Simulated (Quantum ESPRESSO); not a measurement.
# KMnF3: orders under biaxial strain, part 2 of 2

Aim: follow moments and order energies of KMnF3 with biaxial strain.

Quantum ESPRESSO 7.5; LDA with U = 4 eV on Mn d (ortho-atomic projectors); plane waves with GBRV 1.5 LDA potentials, no spin-orbit coupling.

So far, absolute magnetization (μB): step 2 (biaxial 0.94, ferro +) 5.00.

## Step 4: Biaxial 0.94, no spin polarisation

pw.in reads:

```
&CONTROL
  calculation = 'scf'
  prefix = 'pwscf'
  outdir = './tmp'
  pseudo_dir = './pseudo'
  disk_io = 'nowf'
  tprnfor = .true.
  tstress = .true.
/
&SYSTEM
  ibrav = 0
  celldm(1) = 8
  nat = 5
  ntyp = 3
  ecutwfc = 40
  ecutrho = 280
  nbnd = 32
  occupations = 'smearing'
  smearing = 'fd'
  degauss = 0.00734986
/
&ELECTRONS
  conv_thr = 1d-08
  electron_maxstep = 150
  mixing_beta = 0.3
/
ATOMIC_SPECIES
K      39.0983 k_lda_v1.4.uspp.F.UPF
Mn     54.9380 mn_lda_v1.5.uspp.F.UPF
F      18.9984 f_lda_v1.4.uspp.F.UPF
CELL_PARAMETERS alat
   0.9302039843326    0.0000000000000    0.0000000000000
   0.0000000000000    0.9302039843326    0.0000000000000
   0.0000000000000    0.0000000000000    0.9895787067368
ATOMIC_POSITIONS crystal
K       0.5000000000    0.5000000000    0.5000000000
Mn      0.0000000000    0.0000000000    0.0000000000
F       0.5000000000    0.0000000000    0.0000000000
F       0.0000000000    0.5000000000    0.0000000000
F       0.0000000000    0.0000000000    0.5000000000
K_POINTS automatic
6 6 6 0 0 0
HUBBARD {ortho-atomic}
U Mn-3d 4.0000
```

Launch:

```bash
OMP_NUM_THREADS=1 mpirun -n 2 pw.x -nk 2 -in pw.in > pw.out
```

Log:

```text
     [... lines left out ...]
Program PWSCF v.7.5 starts
     [... lines left out ...]
     number of atoms/cell      =            5
     [... lines left out ...]
     number of electrons       =        45.00
     number of Kohn-Sham states=           32
     kinetic-energy cutoff     =      40.0000  Ry
     charge density cutoff     =     280.0000  Ry
     scf convergence threshold =      1.0E-08
     [... lines left out ...]
     16 Sym. Ops., with inversion, found
     [... lines left out ...]
     number of k points=    40  Fermi-Dirac smearing, width (Ry)=  0.0073
     [... lines left out ...]
     iteration # 12     ecut=    40.00 Ry     beta= 0.30
     [... lines left out ...]
     Tr[ns(  2)] =   5.53679
     [... lines left out ...]
     the Fermi energy is     7.5167 ev
!    total energy              =    -413.93227938 Ry
     estimated scf accuracy    <          6.0E-10 Ry
     smearing contrib. (-TS)   =      -0.00551643 Ry
     [... lines left out ...]
     convergence has been achieved in  12 iterations
     [... lines left out ...]
     Total force =     0.000000     Total SCF correction =     0.000000
     [... lines left out ...]
          total   stress  (Ry/bohr**3)                   (kbar)     P=      -82.69
     [... lines left out ...]
```

Wall time 29 s (2 MPI ranks of Arm Neoverse V1, shared host); peak memory 0.2 GiB; 57 s of CPU time.

Numbers from this step:

```
smearing term TS : 0.07505 eV
pressure         : -8.269 GPa
final state      : non-magnetic (no spin polarisation)
```

## Step 5: Biaxial 1.06, ferro +

Edit pw.in of step 4 so:

```diff
@@ -16,3 +16,3 @@
   ecutrho = 280
-  nbnd = 32
+  nbnd = 34
   occupations = 'smearing'
@@ -20,2 +20,6 @@
   degauss = 0.00734986
+  nspin = 2
+  starting_magnetization(1) = 0
+  starting_magnetization(2) = 0.3
+  starting_magnetization(3) = 0
 /
@@ -31,4 +35,4 @@
 CELL_PARAMETERS alat
-   0.9302039843326    0.0000000000000    0.0000000000000
-   0.0000000000000    0.9302039843326    0.0000000000000
+   1.0489534291411    0.0000000000000    0.0000000000000
+   0.0000000000000    1.0489534291411    0.0000000000000
    0.0000000000000    0.0000000000000    0.9895787067368
```

Log:

```text
     [... lines left out ...]
Program PWSCF v.7.5 starts
     [... lines left out ...]
     number of atoms/cell      =            5
     [... lines left out ...]
     number of electrons       =        45.00
     number of Kohn-Sham states=           34
     kinetic-energy cutoff     =      40.0000  Ry
     charge density cutoff     =     280.0000  Ry
     scf convergence threshold =      1.0E-08
     [... lines left out ...]
     16 Sym. Ops., with inversion, found
     [... lines left out ...]
     number of k points=    40  Fermi-Dirac smearing, width (Ry)=  0.0073
     [... lines left out ...]
     iteration # 11     ecut=    40.00 Ry     beta= 0.30
     [... lines left out ...]
     Magnetic moment per site  (integrated on atomic sphere of radius R)
     atom   1 (R=0.297)  charge=  7.7449  magn=  0.0001
     atom   2 (R=0.204)  charge= 12.2807  magn=  4.2125
     atom   3 (R=0.204)  charge=  6.6171  magn=  0.0437
     atom   4 (R=0.204)  charge=  6.6171  magn=  0.0437
     atom   5 (R=0.204)  charge=  6.6464  magn=  0.0525
     [... lines left out ...]
     Tr[ns(  2)] (up, down, total) =   4.98667  0.19555  5.18222
     [... lines left out ...]
     the Fermi energy is     5.2842 ev
!    total energy              =    -414.17326199 Ry
     estimated scf accuracy    <          3.8E-09 Ry
     smearing contrib. (-TS)   =      -0.00000003 Ry
     [... lines left out ...]
     total magnetization       =     5.00 Bohr mag/cell
     absolute magnetization    =     5.00 Bohr mag/cell
     convergence has been achieved in  11 iterations
     [... lines left out ...]
     Total force =     0.000000     Total SCF correction =     0.000000
     [... lines left out ...]
          total   stress  (Ry/bohr**3)                   (kbar)     P=      -93.64
     [... lines left out ...]
```

Elapsed: 78 s, on 2 MPI ranks; peak memory 0.42 GiB.

This step gave:

```yaml
smearing_term_ts: 4.64e-7 eV
pressure: -9.364 GPa
magnetization: 5 μB
absolute_magnetization: 5.003 μB
final_state: ferromagnetic
largest_moment: 4.212 μB
```

## Step 6: The series

The runs not shown differ from these in the moved quantity alone.

States, by row:

```
biaxial        ferro +  antiferro q=(0,1/2,1/2) +-  no spin polarisation
   0.94  ferromagnetic           antiferromagnetic          non-magnetic
   0.96  ferromagnetic           antiferromagnetic          non-magnetic
   0.98  ferromagnetic           antiferromagnetic                     -
      1  ferromagnetic           antiferromagnetic          non-magnetic
   1.02  ferromagnetic           antiferromagnetic          non-magnetic
   1.04  ferromagnetic           antiferromagnetic          non-magnetic
   1.06  ferromagnetic           antiferromagnetic          non-magnetic
```

Table of largest site moment by biaxial:

| biaxial (factor) | ferro + (μB) | antiferro q=(0,1/2,1/2) +- (μB) |
| --- | --- | --- |
| 0.9400 | 4.05 | 4.03 |
| 0.9600 | 4.10 | 4.08 |
| 0.9800 | 4.15 | 4.14 |
| 1.0000 | 4.20 | 4.19 |
| 1.0200 | 4.21 | 4.19 |
| 1.0400 | 4.21 | 4.20 |
| 1.0600 | 4.21 | 4.20 |

The energy less that of the parallel start by biaxial; values in meV a seeded atom:

| biaxial (factor) | antiferro q=(0,1/2,1/2) +- | no spin polarisation |
| --- | --- | --- |
| 0.9400 | -46.3 | 3517 |
| 0.9600 | -37.7 | 3805 |
| 0.9800 | -30.9 | - |
| 1.0000 | -25.3 | 4397 |
| 1.0200 | -20.8 | 4560 |
| 1.0400 | -17.1 | 4713 |
| 1.0600 | -14.1 | 4848 |

Table of energy over the lowest by biaxial; values in meV an atom:

```
biaxial (factor)  ferro +  antiferro q=(0,1/2,1/2) +-  no spin polarisation
          0.9400     42.0                        32.8                   746
          0.9600     15.0                        7.46                   776
          0.9800     6.17                           0                     -
          1.0000     11.8                        6.70                   891
          1.0200     29.2                        25.1                   941
          1.0400     55.9                        52.4                   998
          1.0600     89.8                        87.0                  1059
```

## Step 7: What came out

- moment, parallel start: 4.05 to 4.21 μB
- states met from these starts: antiferromagnetic and ferromagnetic

What this shows: The moment of the parallel start goes from 4.05 μB at 0.94 to 4.21 μB at 1.06. The net moment of the cell goes from 5 to 5 μB. The radius of the spheres follows the nearest distance, so part of the change of the site moments is the spheres'. The largest moment of the start antiferro q=(0,1/2,1/2) +- lies between 4.03 and 4.20 μB. Dashes mark runs that did not finish or were not started for lack of time. The start antiferro q=(0,1/2,1/2) +- lies under the parallel one at every finished point, by 14.1 to 46.3 meV a seeded atom. Energies are free energies at an electronic temperature of 1160 K, which lowers moments and differences where the moments are itinerant.

[Logs and program files are shortened in this print: banners, set-up blocks, solver, clock and traceback lines can be left out without a mark of their own.]

[Logs are printed without paths, hosts, clocks, repeated set-up lines and the standing remarks that a program may print on its own settings, such as how far it seeks lower states.]

[Hosts, paths, dates, database ids (printed as entryN), source tags and the programs' standing remarks are cut or masked in the printed files.]

[Where a cell is said to come from a database of computed structures, the database is the Materials Project.]
